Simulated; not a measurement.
# Na_i (8-fold void) in NaCl (Fm-3m), charge +1, part 2 of 2

Wanted: the geometry of Na_i (8-fold void) at charge +1 in NaCl (Fm-3m), and the states that it brings. We take a cell of 54 host atoms with 1 Na put in.

Plane-wave PAW DFT, PBEsol; relaxation and single points of a defect supercell at fixed charge in a uniform background.

So far: Starting point; Relaxation, PBEsol.

## Step 3: Single point on the relaxed structure

Level of this step: plane-wave PAW DFT, PBEsol; single point of a charged defect supercell on the structure relaxed with PBEsol; PAW set soft_1.

Defect states can disperse in a cell of this size, so the energy is taken again at a 2×2×2 shifted mesh, on the relaxed structure. This run also reports how far each state near the gap is spread.

The sampling is now a 2×2×2 shifted mesh.

qp1.point/input.yaml

```yaml
crystal:
  checkpoint: "../qp1.relax.run"
  host: checkpoint
total_charge: 1
basis:
  ecutwfc: 420
  xc_grid: 2
hamiltonian:
  xc: pbesol
  pseudopotentials: { kind: paw, paw: { folder: soft_1 }, xc_functional: pbe }
kpoints:
  mp_grid: { grid: [2, 2, 2], shift: [0.5, 0.5, 0.5] }
scf:
  occupations: { method: fermi_dirac, width: 0.01 }
  max_iter: 80
output:
  forces: true
  eigenvalues: true
  charged_corrections:
    epsilon: 2.56
    static_epsilon: 6.02
    defect_position: [0.25, 0.25, 0.916667]
  eigenstates: { localisation: true }
  populations: true
  band_densities: [{ bands: [v1, v1] }, { bands: [c1, c1] }]
  write_density: true
  write_potential: true
  volumetric_format: npy
  elf: true
checkpoint:
  read: "../qp1.relax.run"
  write: "../qp1.point.run"
  compress: false
  write_wavefunctions: false
  write_every: 100000
```

Started as:

```console
$ dft run input.yaml --threads 4 --pin off --max-ram 7536MiB --backend cpu --events-out ev --progress --plain --runs-dir out
```

Numbers of over 12 decimals in the logs are rounded to 6 here.

The program printed:

```text
[...]
crystal.checkpoint: the structure is that of <dir>, a `relax` run, at its step 5: its result, under pbesol at a charge of 1 e; 55 atoms read, 0 with a starting moment; crystal.structure_sha256 for this input is
[...]
Crystal: 55 atoms, lattice volume = 1186.628 Å³
Basis set: ecut = 420 eV, 23289 PW (Γ), exchange–correlation on 160×160×160 points (8 copies of the dense FFT grid, shifted against one another)
Bands: 275, of which v1, the nominal top of the filled ones, is band 220 counted from 1 (219 counted from 0)
Symmetry: 1 space group operations
[...]
k-points: 4 of 8 (time reversal used)
[...]
iter 1 solved again at ethr=5.54e-7 eV; its pass at ethr=3.10e-3 eV (dr2=2.44e-3 eV) is discarded
[...]
SCF iter   5: F=-70067.684754 eV  HF=-70067.684754 eV  |F-HF|=4.38e-8  |Δ(HF+E_count)|=   2.91e-7  Δρ=2.13e-6  dr2=4.82e-8  ethr=2.27e-11  ⟨swp⟩=20.5  Hψ=10609  notcnv=0
SCF 1 converged in 5 iterations: F = -70067.684754 eV  dr2 = 4.82e-8
[...]
SCF converged after 5 iterations
Free energy (F): -70067.684754 eV
[...]
Internal energy: -70067.684754 eV  (E = F + TS)
E sigma→0 (E₀):  -70067.684754 eV
Fermi energy:    3.869477 eV
[...]
--- Forces (eV/Å), atoms counted from 1 ---
  atom   1  Na     0.00032151     0.00009804     0.00008482
  atom   2  Cl    -0.01144433    -0.01116785     0.00999289
  [... 3 atoms left out ...]
  atom   6  Cl     0.01741965     0.01779599     0.01735651
  atom   7  Na    -0.00248121     0.00331523     0.00380523
  [... 4 atoms left out ...]
  atom  12  Cl    -0.00721534     0.00596440    -0.00730086
  [... 6 atoms left out ...]
  atom  19  Na     0.00246847    -0.00201993     0.00261558
  [... 4 atoms left out ...]
  atom  24  Cl     0.00873643    -0.00973898    -0.00998748
  atom  25  Na    -0.00442960    -0.00491751    -0.00459220
  [... 3 atoms left out ...]
  atom  29  Na     0.00371772     0.00335969    -0.00260230
  atom  30  Cl     0.00028759    -0.00007529     0.00272547
  [... 24 atoms left out ...]
  atom  55  Na    -0.00528235    -0.00155955    -0.00697137
  max |Σ_I F_I| component: 7.15e-6 eV/Å
--- Charged-cell corrections in eV (Makov–Payne, q = +1.000 e, ε = 2.560 of the electrons, 6.020 with the ions) ---
[...]
E_corr1          = +0.767273  (monopole, q²α_M/2εL)
  F Makov-Payne    = n/a  (the rows are of the electrons' constant alone; dft place-levels tells what screens the charge)
[...]
--- Band table (eV) ---
[...]
[... further k-points left out ...]
--- Löwdin populations: 55 sites ---
  site symbol       q [e]
     0     Na      8.3100
     1     Cl      7.6359
  [... 3 atoms left out ...]
     5     Cl      7.6359
     6     Na      8.3012
  [... 4 atoms left out ...]
    11     Cl      7.6359
  [... 6 atoms left out ...]
    18     Na      8.3012
  [... 4 atoms left out ...]
    23     Cl      7.6359
    24     Na      8.3013
  [... 3 atoms left out ...]
    28     Na      8.3012
    29     Cl      7.6399
  [... 24 atoms left out ...]
    54     Na      8.3170
  spilling = 0.002399 (of n_electrons = 440.000000)
--- Band densities, each state counted as filled ---
  window                                       electrons  max residual (eV)  cut levels
  bands: [v1, v1]                               2.000000             2.4e-9           1
  bands: [c1, c1]                               2.000000             3.3e-4           0
```

The job ended after 70 s (4 threads of Arm Neoverse V2, shared host; peak memory 5.1 GiB; 4.5 min of CPU time).

Reading the cycles: dr2 is the Hartree energy of the density residual (eV), the measure of convergence; HF is the Harris–Foulkes estimate of the energy, which meets the free energy F at convergence.

Under PBEsol at a 2×2×2 shifted mesh the largest force component on this structure is 0.02 eV/Å.

States next to the filling edge at the first k-point, on the run's own zero (eigenstates.tsv). The participation number counts the atoms that a state is spread over, of 55; bands count from 0.

```
spin  band  energy (eV)  occupation  participation  largest share on  share
both   214        1.089        2.00           15.9              Cl42   0.10
both   215        1.120        2.00           16.8              Cl52   0.13
both   216        1.144        2.00           20.8              Cl40   0.11
both   217        1.145        2.00           20.8              Cl16   0.12
both   218        1.266        2.00           22.1              Cl46   0.08
both   219        1.266        2.00           22.1              Cl18   0.08
both   220        6.466        0.00           50.5               Na7   0.03
both   221        7.673        0.00           44.4              Na25   0.05
both   222        8.085        0.00           41.7              Na55   0.06
both   223        8.155        0.00           30.8               Na7   0.09
both   224        8.156        0.00           30.8              Na29   0.10
```

Under PBEsol at the first k-point of a 2×2×2 shifted mesh, the highest filled state is spread over 22 of 55 atoms, and the lowest empty one, 5.20 eV above it, is spread over 51 of 55 atoms.

Löwdin populations of the atoms near the centre, and their excess over far atoms of the same element, which can also hold differences between inequivalent host sites (the log counts sites from 0):

```
atom  distance from the centre (Å)  electrons  excess
Na55                          0.01      8.317   0.007
Cl12                          2.49      7.636  -0.007
Cl24                          2.50      7.636  -0.007
 Cl2                          2.50      7.636  -0.007
 Cl6                          2.51      7.636  -0.007
Na25                          2.85      8.301  -0.009
Na29                          2.85      8.301  -0.009
 Na7                          2.85      8.301  -0.009
```

Smooth density of the highest filled band in the ac plane at fractional y = 0.250, through the centre, with atoms of Na within 0.45 Å of it.

Ten steps, logarithmic in the rise over the least value, from '0' (0.00 × 1e-2 Å⁻³) to '9' (3.07 × 1e-2 Å⁻³), each cell a mean:
```
000000000000000000000011110000000
000000000000000000000123332000000
012110000000121100000134665310000
012321000000123320000125788631000
012343200000123442100014689975200
001233310000012343210002478987420
000012211000000122210000245776531
000000000000000000000000012344321
111100000000000000000011100011100
244320000001111000000123321000001
457753100002344200000135665200001
368986310002456531000135788631001
257999642001356764200025799974200
125788764200135665320013579986310
002356654210012344321000246665421
000123333210000111110000012343321
000000011000000000000000000011100
001000000001222100000001110000000
012210000001344310000012332100000
013432000001355531000013455310000
012343210000245664310012467642000
001233310000023565421001356654200
000012211000001244421000124544210
000000000000000012211000001222110
```
Columns run along a (11.9 Å), rows up along c (11.9 Å). Atoms in or near the plane, at fractional coordinates: Na at (0.25, 0.92).

Smooth density of the lowest empty band in the ac plane at fractional y = 0.250, through the centre, with atoms of Na within 0.45 Å of it.

Ten steps, logarithmic in the rise over the least value, from '0' (0.02 × 1e-2 Å⁻³) to '9' (1.86 × 1e-2 Å⁻³), each cell a mean:
```
777887555688877666555443344555566
666777589767766666655543334455566
543245558845532345665542000245555
531342356666414423555542133114555
542466247787634662355553134411455
554334226788763342245554312310345
455542235778776422345544432001244
445555555677777655555543444323344
444555556666666666555544444444444
333345556655544555555543333444444
310013455554310134555432100134444
310231134554202311445431133002344
420244113444303441134442034410344
432123202344421231024443202320234
344321112333343211233333331101334
444554434443344443344433344333444
555555555544444444444444344444555
555555555554333445554443334455555
542234566654210134454442101245555
531342356665202312445442122114566
652466235666413541244443124412466
765335325676541231034444312320356
777753246777655311134433432102456
778876556788776654444433344444556
```
Columns run along a (11.9 Å), rows up along c (11.9 Å). Atoms in or near the plane, at fractional coordinates: Na at (0.25, 0.92).

Valence density in the ac plane at fractional y = 0.250, through the centre, with atoms of Na within 0.45 Å of it. It is the smooth field of the valence electrons, not physical close to the nuclei.

Values in units of 1e0 e/Å³, 13 rows by 16 columns, each cell a mean:
```
0.0 0.1 0.1 5.3 4.9 0.1 0.1 0.0 0.0 0.0 0.0 0.1 0.1 0.0 0.0 0.0
0.1 0.3 0.3 2.1 7.0 0.4 0.2 0.3 0.1 0.0 0.0 0.2 0.4 0.2 0.0 0.0
0.1 0.5 0.7 0.3 0.1 0.1 0.2 0.7 0.5 0.1 0.0 0.1 0.7 0.7 0.2 0.0
0.2 0.1 0.3 0.2 0.1 0.0 0.1 0.2 0.3 0.1 0.1 0.2 0.2 0.3 0.2 0.1
0.1 0.1 0.0 0.0 0.0 0.1 0.1 0.0 0.0 0.0 0.0 0.1 0.1 0.0 0.0 0.0
0.1 0.2 0.1 0.0 0.0 0.1 0.2 0.2 0.1 0.0 0.0 0.1 0.2 0.1 0.0 0.0
0.1 0.5 0.7 0.2 0.0 0.1 0.3 0.7 0.4 0.1 0.0 0.2 0.7 0.6 0.1 0.0
0.1 0.2 0.5 0.3 0.1 0.1 0.1 0.4 0.4 0.1 0.1 0.1 0.3 0.5 0.2 0.1
0.2 0.1 0.1 0.1 0.0 0.1 0.2 0.1 0.1 0.1 0.1 0.2 0.1 0.1 0.1 0.1
0.1 0.1 0.1 0.0 0.0 0.0 0.1 0.1 0.0 0.0 0.0 0.1 0.1 0.0 0.0 0.0
0.1 0.5 0.5 0.1 0.0 0.1 0.3 0.6 0.2 0.0 0.0 0.2 0.6 0.3 0.1 0.0
0.1 0.3 0.6 0.3 0.1 0.1 0.2 0.6 0.5 0.1 0.1 0.1 0.5 0.6 0.2 0.1
0.1 0.0 0.1 0.2 0.1 0.1 0.1 0.1 0.1 0.1 0.1 0.2 0.1 0.1 0.1 0.1
```
Columns run along a (11.9 Å), rows up along c (11.9 Å). Atoms in or near the plane, at fractional coordinates: Na at (0.25, 0.92).

From the caveats of place-levels on the PBEsol run of this state at a 2×2×2 shifted mesh, each cut to its opening words:

- charge +1: it parts from the run at its places by a charge that spreads by about 2.9 Å along one vector (1.7 Å or more is wide), by its potential at epsilon 2.56, taken [...]
- charge +1: its displacements don't fall off away from the defect: farther atoms stand 0.033 Å off the host's places

## Step 4: Results

```
charge                                                                 : +1
total moment                                                           : none, the run has no spin polarisation
energy gained in the first finished relaxation of this state as set up : 1.26 eV, from the start as set up
largest displacement from the places given at the start                : 0.43 Å
neighbours of Na55                                                     : Cl 2.50, Cl 2.50, Cl 2.50, Cl 2.50, Na 2.85, Na 2.85, Na 2.85, Na 2.85 Å
highest filled state at the first k-point                              : spread over 22 of 55 atoms
lowest empty state at the first k-point                                : 5.20 eV above it, spread over 51 of 55 atoms
```

In words: At charge +1 the cell relaxes by 1.26 eV from its start (a figure that depends in part on that start) in its first finished relaxation; after the last one (PBEsol) atoms stand up to 0.43 Å from the places given at the start; at the first k-point the highest filled state is spread over 22 of 55 atoms and the lowest empty one lies 5.20 eV above it. place-levels (PBEsol) holds charge +1 at 0 μB, and puts (+1/0) at 5.05 eV (with band filling) above the valence top, with a gap of 5.01 eV. The energy fell by 1.265 eV from the randomly displaced start; against the sites as typed, Na7 ends farthest off, by 0.43 Å, once the mean shift is taken out. Against a neutral run at the same places, place-levels reads the difference in charge as wide (2.87 Å where it is widest against the cell, wide from 1.68 Å); the carrier so read can be that of either run. Keep in mind: PBEsol makes the gap too small and tends to spread out bound carriers.

[Logs are printed without paths, hosts, clocks, repeated set-up lines and the standing remarks that a program may print on its own settings, such as how far it seeks lower states.]

[Hosts, paths, dates, database ids (printed as entryN), source tags and the programs' standing remarks are cut or masked in the printed files.]

[A defect's name tells the site on which it was built; relaxed atoms can leave that site.]

[For some hosts the program warned that the k-mesh of the response run may be too coarse for force constants and the static dielectric constant; such warnings are not shown here.]
